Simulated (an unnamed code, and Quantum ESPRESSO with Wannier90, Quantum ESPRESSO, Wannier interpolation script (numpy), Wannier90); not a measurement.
# Do two codes agree on the Hall response of AlFe3?

Aim: run one cell of AlFe3 through two programs and see how far the Hall conductivities agree.

Method: PBE, plane waves, spinors with spin–orbit coupling; Wannier interpolation on the unnamed code's states, and Quantum ESPRESSO with Wannier90.

### Step 1. Starting point

It takes space group Fm-3m (No. 225, cubic). Conventional cell: a = 5.774 Å, b = 5.774 Å, c = 5.774 Å, α = 90.00°, β = 90.00°, γ = 90.00°. Nearest to Al lie 8 Fe at 2.50 Å. Nearest to Fe lie 8 Fe at 2.50 Å. Fe has 4 Al at 2.50 Å and 4 Fe at 2.50 Å nearest. Farther neighbours are not listed.

The cell is taken from the Materials Project. The cell comes from a database of computed structures and need not be a phase that has been made.

### Step 2. Self-consistent run, the unnamed code

Anomalous and spin Hall currents need spin–orbit coupling here, so the states are spinors from the start. The run fixes the density and the energy scale for the windows of the Wannier step. With the coupling on, the direction of the moments lowers the symmetry and decides which components may be finite. A path through the zone is solved too, as a test for the model.

Starting order: parallel moments, majority spin along (0.71, 0.71, 0.00).

Input file input.yaml:

```yaml
crystal:
  lattice:
    - [0.0, 2.8871421494, 2.8871421494]
    - [2.8871421494, 0.0, 2.8871421494]
    - [2.8871421494, 2.8871421494, 0.0]
  atoms:
    - { symbol: Al, position: [0.0, 0.0, 0.0] }
    - { symbol: Fe, position: [0.5, 0.5, 0.5], spin: 2.8, spin_axis: [0.70710678, 0.70710678, 0.0] }
    - { symbol: Fe, position: [0.25, 0.25, 0.25], spin: 2.8, spin_axis: [0.70710678, 0.70710678, 0.0] }
    - { symbol: Fe, position: [0.75, 0.75, 0.75], spin: 2.8, spin_axis: [0.70710678, 0.70710678, 0.0] }
kpoints:
  mp_grid: { grid: [6, 6, 6] }
  band_path:
    path:
      - [0.0, 0.0, 0.0]
      - [0.5, 0.0, 0.5]
      - [0.625, 0.25, 0.625]
      - [0.375, 0.375, 0.75]
      - [0.0, 0.0, 0.0]
      - [0.5, 0.5, 0.5]
    npoints: 15
scf:
  occupations: { method: fermi_dirac, width: 0.05 }
  n_extra_bands: 37
  max_iter: 120
hamiltonian:
  xc: pbe
  pseudopotentials: { kind: nc_fr }
magnetization:
  noncollinear: true
  spin_orbit: true
basis:
  ecutwfc: 980.0
output:
  write_bands: true
  eigenvalues: true
checkpoint:
  write: ck
```

Launch:

```sh
$ dft run input.yaml --threads 8 --pin off --max-ram 16384MiB --backend cpu --events-out ev --progress --plain --runs-dir out
```

Numbers of over 12 decimals in the logs are rounded to 6 here.

Log:

```text
Warning: basis.ecutwfc = 980 eV is below the records' recommended 1224.512381 eV, and the density's cutoff is lower with it unless basis.ecutrho_ratio is high enough to keep the records' density cutoff: compare with a run at a higher cutoff
scf.n_extra_bands = 37 over 51 filled bands (N_el = 51.0): the run solves 88 bands
Engine: dft, aarch64-unknown-linux-gnu
Pseudopotentials: kind: nc_fr
[...]
k-point 0: bands = [... 47 lower, 14.9724, 14.9726, 16.7780, 16.8025, 16.8262, 17.5124, 17.5129, 17.6257, ... 33 higher]
  k-point 1: bands = [... 47 lower, 15.0182, 15.0277, 16.4660, 16.5610, 16.5756, 17.4993, 17.5124, 17.5879, ... 33 higher]
  k-point 2: bands = [... 47 lower, 14.9830, 14.9874, 16.0281, 16.0635, 16.0830, 16.2323, 17.3579, 17.3715, ... 33 higher]
  k-point 45: bands = [... 47 lower, 14.8854, 14.9271, 15.1225, 15.1240, 15.6252, 15.8487, 15.8641, 16.2967, ... 33 higher]
[key lines of the parts left out:]
SCF converged after 17 iterations
Magnetization: |M| = 6.4194 μB,  M = (+4.5392, +4.5392, -0.0000) μB
Free energy (F): -10293.944072 eV
Fermi energy:    15.844386 eV
```

The job ended after 63 s (8 threads of Arm Neoverse V2, shared host; peak memory 2.1 GiB).

Read from the output:

```
Fermi energy  : 15.84 eV
magnetization : 6.419 μB
```

The run ends ferromagnetic, in the typed pattern.

The cutoff lies under the one recommended for these potentials, to save time; total energies need not be converged at it.

### Step 3. The Wannier set

The dense sums are done on a tight-binding model made from this coarse mesh. The frozen window covers the Fermi energy, where the model has to be best; the outer window reaches high to give the trial orbitals states to project on.

Trial orbitals: Al 3s, Al 3p, Fe 4s, Fe 4p and Fe 3d (62 spinor functions). The windows are counted from the Fermi energy of the run before: outer to 47.4 eV above it, frozen to 3.0 eV.

input.yaml, the sections that differ from step 2:

```yaml
kpoints:
  mp_grid: { grid: [6, 6, 6] }
checkpoint:
  read: ck
  post_process_only: true
output:
  wannier:
    kmesh: [4, 4, 4]
    projections:
      - { species: Al, l: s, shell: 3 }
      - { species: Al, l: p, shell: 3 }
      - { species: Fe, l: s, shell: 4 }
      - { species: Fe, l: p, shell: 4 }
      - { species: Fe, l: d, shell: 3 }
    seedname: w
    disentanglement:
      window: [6.06, 63.22]
      frozen_window: [6.06, 18.84]
      conv_tol: 1.0e-07
      mix: 1.0
    minimise: true
    conv_tol: 1.0e-05
    max_iter: 1500
    write_tb: true
    ahc: { kmesh: [16, 16, 16], sigma_tolerance_s_per_cm: 50.0 }
# crystal, scf, hamiltonian, magnetization, basis: as in step 2
```

Log:

```text
[...]
Fe: the file doesn't list 4p, so it is added from the neutral free atom
[...]
Crystal: 4 atoms, lattice volume = 48.132 Å³
Basis set: ecut = 980 eV, 3383 PW (Γ)
Bands: 88, of which v1, the nominal top of the filled ones, is band 51 counted from 1 (50 counted from 0)
Symmetry: 4 space group operations + 4 with time reversal
[...]
k-points: 46 of 216 (time reversal used)
[...]
WARN: <dir> 2094 periodic images of 2030 elements of H(R) lie 4.88e-4 to 1.95e-3 Å beyond their element's nearest image, near the 9.77e-4 Å window within which an element is shared among its images; whether they share it moves the interpolated H(k) by 3.1e-2 eV (Frobenius norm, root mean square over the Brillouin zone); at the model's own mesh points H(k) does not change
[key lines of the parts left out:]
Magnetization: |M| = 6.4194 μB,  M = (+4.5392, +4.5392, +0.0000) μB
Free energy (F): -10293.944072 eV
Fermi energy:    15.844386 eV
```

Wall time 3.8 min (8 threads); peak memory 3.7 GiB; 29 min of CPU time.

This step gave:

```yaml
gauge_invariant_spread: 36.67 Å²
total_spread: 45.30 Å²
line_searches_of_the_spread: 160
subspace_iterations: 153
mean_miss_of_frozen_states_between_mesh_points: 0.01409 eV
```

The run warns that some states missed the solver's threshold; the test on the path below shows whether that reached the model.

### Step 4. Berry-phase sums

The Berry curvature peaks sharply where spin–orbit coupling splits states near the Fermi energy, so the sum is repeated on finer meshes, and a temperature smooths the occupation step.

A script picks the subspace from the projections, lowers the spread by a short descent, and takes spin and orbital operators from the orthonormalised projections. Pairs of states closer than 0.02 eV are damped in the spin and orbital sums (the key broadening serves the optics alone). Meshes are rounded to multiples of the Wannier mesh, and the results are averaged over the point group, which imposes its zeros and equalities. The tops of the windows are set anew from the energies on the Wannier mesh. The key l_leaves_out drops the listed p shells from the orbital operator. Vectors are given as (σ_yz, σ_zx, σ_xy). The axis is that of the majority spin, which the programs print as a positive magnetization (up less down electrons); the magnetic moment of electrons points against their spin, so papers that count along it give the other sign.

Input file berry.in:

```
seed = w
model = projections
fermi_energy = 15.84439
temperature = 300
threads = 8
electrons = 27
moments = -0.042 -0.042 -0.000  1.674 1.674 0.000  1.441 1.441 0.000  1.441 1.441 0.000
meshes = 20 20 20  40 40 40  64 64 64
reduce_mesh = true
outer_window = 6.06 63.08
frozen_window = 6.06 18.84
subspace_iterations = 15
spread_steps = 150
start = atomic
l_leaves_out = 6 7 8  # p shells of the metals
broadening = 0.05
plane = -0.5 -0.0 -0.5  1 0 0  0 0 1
plane_points = 61
node_window = 0.2
node_mesh = 10
tight_binding_limit = true
bands_file = bands.tsv
path = 0 0 0  0.5 0 0.5  0.625 0.25 0.625  0.375 0.375 0.75  0 0 0  0.5 0.5 0.5
check_window = 1.5
```

Launch:

```sh
$ python berry.py berry.in
```

Log:

```text
Wannier interpolation of Berry-phase quantities

 bands 166, functions 62, k-points 64 (4 4 4), neighbours 8
 states in the outer window: 122 to 141; frozen: 32 to 38
 subspace: Omega_I = 37.1285 A^2 after 15 iterations; least singular value of the projections 8.80e-02; spread descent 150 steps; share on the trial orbitals 0.9846
 total spread 47.7413 A^2
   n      centre (A)                     spread (A^2)
   1    0.4054    0.2373   -0.2164     0.9790
   2    0.4029   -0.2601    0.1957     0.9780
   3    0.0110    0.0738    0.5122     0.9775
   4    0.0032   -0.0390   -0.5166     0.9773
   5   -0.4358    0.2013   -0.1945     0.9784
   6   -0.4382   -0.2031    0.1865     0.9795
[...]
sums are averaged over 8 operations of the point group (4 with time reversal)
 Fermi level of the model for 27 electrons at 300 K: 15.8137 eV (-31 meV from the typed one)

 bands on the path within 1.5 eV of the Fermi level: miss against the run's own, r.m.s. 13.3 meV, largest 122 meV (2146 levels)
 model ready after 77 s

 anomalous Hall conductivity at the Fermi level (S/cm)
   mesh            T = 0: yz          zx          xy    |  T: yz          zx          xy       seconds   points summed
   20   20   20       -730.7      -730.7         0.0  |      -384.7      -384.7         0.0      12.0      8000
   40   40   40       -267.2      -267.2         0.0  |      -378.6      -378.6         0.0      16.2     10944
   64   64   64       -340.3      -340.3         0.0  |      -352.6      -352.6         0.0      57.2     39744
 mesh 20 20 20: spin Hall z:xy x:yz y:zx     122.4     -53.4     -19.5; orbital    1987.9    1931.0    1989.7; Nernst  -1.890  -1.890   0.000
 mesh 40 40 40: spin Hall z:xy x:yz y:zx     114.6     -44.1     -29.1; orbital    1994.7    1929.6    1976.6; Nernst  -2.944  -2.944   0.000
 mesh 64 64 64: spin Hall z:xy x:yz y:zx     111.3     -42.1     -25.9; orbital    1995.0    1930.5    1979.8; Nernst  -2.439  -2.439   0.000
 without the off-diagonal position elements, mesh 40 40 40, at T:      -378.7      -378.7         0.0
 largest part removed by the averaging on the shifted mesh 20 20 20 (noise of model and mesh): ahc 48, shc 40, ohc 36

 at the Fermi level, T = 300 K: states below 27.000, density of states 4.172 /eV a cell
 anomalous Nernst conductivity yz zx xy (A/(m K)):    -2.439    -2.439     0.000
 plasma energies xx yy zz (eV):    4.558    4.558    4.562
 spin moment of the model (muB):    4.563    4.563    0.000
 orbital moment about the atoms (muB):   0.1537   0.1537   0.0000
 spin Hall conductivity ((hbar/e) S/cm); rows current, columns field
   x         0.0        0.0      135.0
             0.0        0.0      -42.1
          -155.7       25.9        0.0
   y         0.0        0.0       42.1
             0.0        0.0     -135.0
           -25.9      155.7        0.0
   z         0.6      111.3        0.0
          -111.3       -0.6        0.0
             0.0        0.0        0.0
 orbital (atom-centred) Hall conductivity ((hbar/e) S/cm); rows current, columns field
   x         0.0        0.0       -1.5
             0.0        0.0     1930.5
           -19.5    -1979.8        0.0
   y         0.0        0.0    -1930.5
             0.0        0.0        1.5
          1979.8       19.5        0.0
   z       -16.9     1995.0        0.0
         -1995.0       16.9        0.0
             0.0        0.0        0.0
[...]
curvature map on 61 x 61 points: largest |Omega| x y z (A^2)      192.5      596.2      204.0

 touching points of neighbouring bands within 0.2 eV: 40 found (27 s; the search isn't exhaustive)
    k (fractional)              lower band  E-EF (eV)  Chern number
   0.3316   0.3203   0.0017       26       0.116 line or unresolved
  -0.3199   0.2797  -0.0011       26      -0.182 line or unresolved
   0.4229   0.4886   0.0011       29       0.005 line or unresolved
   0.2775  -0.3215  -0.0014       26      -0.182 line or unresolved
   0.4955   0.4423   0.0026       29       0.015 line or unresolved
  -0.4694   0.0413   0.0011       28      -0.034 line or unresolved
   0.0421  -0.4712  -0.0022       28      -0.035 line or unresolved
  -0.3622   0.1398   0.4264       29       0.001 line or unresolved
  -0.4920   0.4137   0.4102       28      -0.005 line or unresolved
   0.4066   0.4063   0.0029       28       0.095 line or unresolved
  -0.4178  -0.4193   0.1349       28      -0.145 line or unresolved
  -0.4188   0.1850  -0.0013       27      -0.161 line or unresolved
  -0.1551   0.4901   0.0013       27      -0.151 line or unresolved
   0.4157  -0.4875   0.4111       28      -0.010 line or unresolved
   0.2134  -0.2867   0.4315       29       0.004 line or unresolved
  -0.3759  -0.3817   0.0553       26      -0.010 line or unresolved
   0.4029  -0.1999  -0.0012       27      -0.166 line or unresolved
   0.4165  -0.4277   0.0732       29      -0.020 line or unresolved
   0.4430   0.4423  -0.1353       28      -0.146 line or unresolved
   0.4303  -0.0816  -0.4887       29      -0.045 line or unresolved
  -0.0829   0.4301  -0.4880       29      -0.047 line or unresolved
   0.1553   0.4553  -0.0004       27      -0.092 line or unresolved
  -0.1461   0.3973   0.2466       27      -0.115 line or unresolved
  -0.2714   0.1619   0.1694       26      -0.085 line or unresolved
   0.0338  -0.4216  -0.1901       27      -0.024 line or unresolved
   0.4442   0.2295   0.0014       27      -0.040 line or unresolved
  -0.2122   0.2329  -0.1986       27      -0.029 line or unresolved
   0.2281  -0.2255  -0.1971       27      -0.025 line or unresolved
   0.2643   0.4559  -0.2425       29      -0.082 line or unresolved
   0.4512   0.2105  -0.2864       29      -0.068 line or unresolved
   0.4133  -0.0522   0.1809       27      -0.021 line or unresolved
  -0.4348   0.0087  -0.2048       27      -0.030 line or unresolved
   0.0830  -0.4064  -0.4887       29      -0.047 line or unresolved
  -0.4043   0.0834  -0.4871       29      -0.048 line or unresolved
   0.3047  -0.3942   0.2806       27      -0.172 line or unresolved
   0.1616  -0.0107   0.4260       27      -0.039 line or unresolved
  -0.3920   0.3047   0.2910       27      -0.172 line or unresolved
   0.4480   0.1168  -0.4386       27      -0.155 line or unresolved
   0.1712  -0.4680   0.2022       26      -0.181 line or unresolved
   0.3067   0.3010  -0.3941       27      -0.157 line or unresolved

 done after 218 s
```

Run time: 3.6 min. Hardware: 8 threads; peak memory 1.1 GiB.

Counting electrons on the dense mesh moves the Fermi energy by -31 meV from the typed one; the mesh and smearing of the self-consistent run and the miss of the model all enter. All sums of the script use the moved value.

The model follows the run's bands within 1.5 eV of the Fermi energy to 13 meV r.m.s. and 122 meV at worst, inside the 50 and 400 meV that were set as limits.

On the meshes from coarse to fine the Hall conductivity along the spin axis at 300 K reads -544, -535 and -499 S/cm. The last step changes it by about 7 %.

T = 300 K, mesh [64, 64, 64]. Anomalous Hall conductivity, yz = zx against shift of the Fermi energy, zero at the neutral filling:

```tsv
shift of the Fermi energy (eV)	anomalous Hall conductivity, yz = zx (S/cm)
-1.50	-445
-1.40	-215
-1.35	7.1
-1.25	-40.9
-1.20	-113
-1.10	-299
-1.00	13
-0.95	3.8
-0.85	-256
-0.75	-542
-0.70	-663
-0.60	-1015
-0.55	-1042
-0.45	-670
-0.35	-601
-0.30	-437
-0.20	-234
-0.10	-576
-0.05	-523
0.00	-353
0.05	-189
0.10	-91.3
0.20	-50.6
0.30	-75
0.35	-74.8
0.45	-106
0.55	-165
0.60	-144
0.70	-91.6
0.75	-59.1
0.85	-25.5
0.95	-44.3
1.00	-57
1.10	-129
1.20	-174
1.25	-208
1.35	-426
1.40	-339
1.50	-500
```

### Step 5. Self-consistent run, Quantum ESPRESSO

The second program starts from the same cell and the same pattern of moments (typed as fractions of the valence charge, somewhat larger).

Starting order: parallel moments, majority spin along (0.71, 0.71, 0.00).

Input file scf.in:

```
&control
  calculation = 'scf', prefix = 'w', outdir = './tmp', pseudo_dir = './pseudo'
/
&system
  ibrav = 0, nat = 4, ntyp = 2
  ecutwfc = 77
  occupations = 'smearing', smearing = 'fd', degauss = 0.003675
  nbnd = 89
  noncolin = .true., lspinorb = .true.
  starting_magnetization(2) = 0.263, angle1(2) = 90.0000, angle2(2) = 45.0000
/
&electrons
  conv_thr = 1e-09, mixing_beta = 0.4, mixing_mode = 'plain', electron_maxstep = 100
/
CELL_PARAMETERS angstrom
 0.00000000 2.88714215 2.88714215
 2.88714215 0.00000000 2.88714215
 2.88714215 2.88714215 0.00000000
ATOMIC_SPECIES
 Al 1.0 Al.upf
 Fe 1.0 Fe.upf
ATOMIC_POSITIONS crystal
 Al 0.00000000 0.00000000 0.00000000
 Fe 0.50000000 0.50000000 0.50000000
 Fe 0.25000000 0.25000000 0.25000000
 Fe 0.75000000 0.75000000 0.75000000
K_POINTS automatic
 6 6 6 0 0 0
```

Launch:

```sh
$ OMP_NUM_THREADS=1 mpirun -n 8 pw.x -nk 8 -in scf.in > scf.out
```

Log:

```text
[excerpt: banner, timings and solver notes left out]
Program PWSCF v.7.5 starts
     bravais-lattice index     =            0
     lattice parameter (alat)  =       7.7158  a.u.
     unit-cell volume          =     324.8113 (a.u.)^3
     number of atoms/cell      =            4
     number of atomic types    =            2
     number of electrons       =        51.00
     number of Kohn-Sham states=           89
[...]
Called by *egterg:
     Called by h_psi:
     General routines
     Parallel routines
=------------------------------------------------------------------------------=
   JOB DONE.
=------------------------------------------------------------------------------=
=------------------------------------------------------------------------------=
   JOB DONE.
=------------------------------------------------------------------------------=
[key lines of the parts left out:]
total magnetization       =     4.54     4.54     0.00 Bohr mag/cell
!    total energy              =    -756.61659003 Ry
the Fermi energy is    15.8445 ev
convergence has been achieved in  14 iterations
```

Read from the output:

| Property | Result |
| --- | --- |
| Fermi energy | 15.84 eV |
| magnetization | 4.54, 4.54, 0 μB |
| absolute magnetization | 7.18 μB |

The run ends ferromagnetic, in the typed pattern.

### Step 6. Non-self-consistent run

This interface needs every point of a uniform mesh, without symmetry, and many empty states for the outer window.

Input file nscf.in:

```
&control
  calculation = 'nscf', prefix = 'w', outdir = './tmp', pseudo_dir = './pseudo', verbosity = 'low'
/
&system
  ibrav = 0, nat = 4, ntyp = 2
  ecutwfc = 77
  occupations = 'smearing', smearing = 'fd', degauss = 0.003675
  nbnd = 150
  noncolin = .true., lspinorb = .true.
  starting_magnetization(2) = 0.263, angle1(2) = 90.0000, angle2(2) = 45.0000
  nosym = .true., noinv = .true.
/
&electrons
  conv_thr = 1e-09, mixing_beta = 0.4, mixing_mode = 'plain', electron_maxstep = 100, diago_full_acc = .true.
/
CELL_PARAMETERS angstrom
 0.00000000 2.88714215 2.88714215
 2.88714215 0.00000000 2.88714215
 2.88714215 2.88714215 0.00000000
ATOMIC_SPECIES
 Al 1.0 Al.upf
 Fe 1.0 Fe.upf
ATOMIC_POSITIONS crystal
 Al 0.00000000 0.00000000 0.00000000
 Fe 0.50000000 0.50000000 0.50000000
 Fe 0.25000000 0.25000000 0.25000000
 Fe 0.75000000 0.75000000 0.75000000
K_POINTS crystal
64
 0.0000000000 0.0000000000 0.0000000000 0.01562500
 0.0000000000 0.0000000000 0.2500000000 0.01562500
 0.0000000000 0.0000000000 0.5000000000 0.01562500
 ... (the rest of the uniform mesh)
```

Launch:

```sh
$ OMP_NUM_THREADS=1 mpirun -n 8 pw.x -nk 8 -in nscf.in > nscf.out
```

Log:

```text
[excerpt: banner, timings and solver notes left out]
[banner, memory and clock lines left out]
     bravais-lattice index     =            0
     lattice parameter (alat)  =       7.7158  a.u.
     unit-cell volume          =     324.8113 (a.u.)^3
     number of atoms/cell      =            4
     number of atomic types    =            2
     number of electrons       =        51.00
     number of Kohn-Sham states=          150
     kinetic-energy cutoff     =      77.0000  Ry
     charge density cutoff     =     308.0000  Ry
[...]
48.4982  48.8072  49.2521  49.2852  49.4572  49.4861  50.5335  51.0467
    51.2935  51.3203  51.5576  51.5825  52.1944  52.3984  54.1588  54.2205
    54.6220  54.6698  54.7304  54.9373  55.8005  55.8230  55.9437  55.9663
    56.4079  56.7154  59.2512  59.2995  59.6101  59.6511  59.9246  60.0759
    60.0761  60.1022  60.4222  60.5175  60.5227  60.8257
     the Fermi energy is    15.7731 ev
     (compare with:    15.8445 eV, computed in scf)
     XML data file, pseudopotentials, collected wavefunctions
```

(Continued in part 2 of 2.)

[Logs and program files are shortened in this print: banners, set-up blocks, solver, clock and traceback lines can be left out without a mark of their own.]

[Logs are printed without paths, hosts, clocks, repeated set-up lines and the standing remarks that a program may print on its own settings, such as how far it seeks lower states.]

[Hosts, paths, dates, database ids (printed as entryN), source tags and the programs' standing remarks are cut or masked in the printed files.]

[Where a cell is said to come from a database of computed structures, the database is the Materials Project.]

[Lattice constants of own cells that a recipe calls measured were typed without a cited source.]
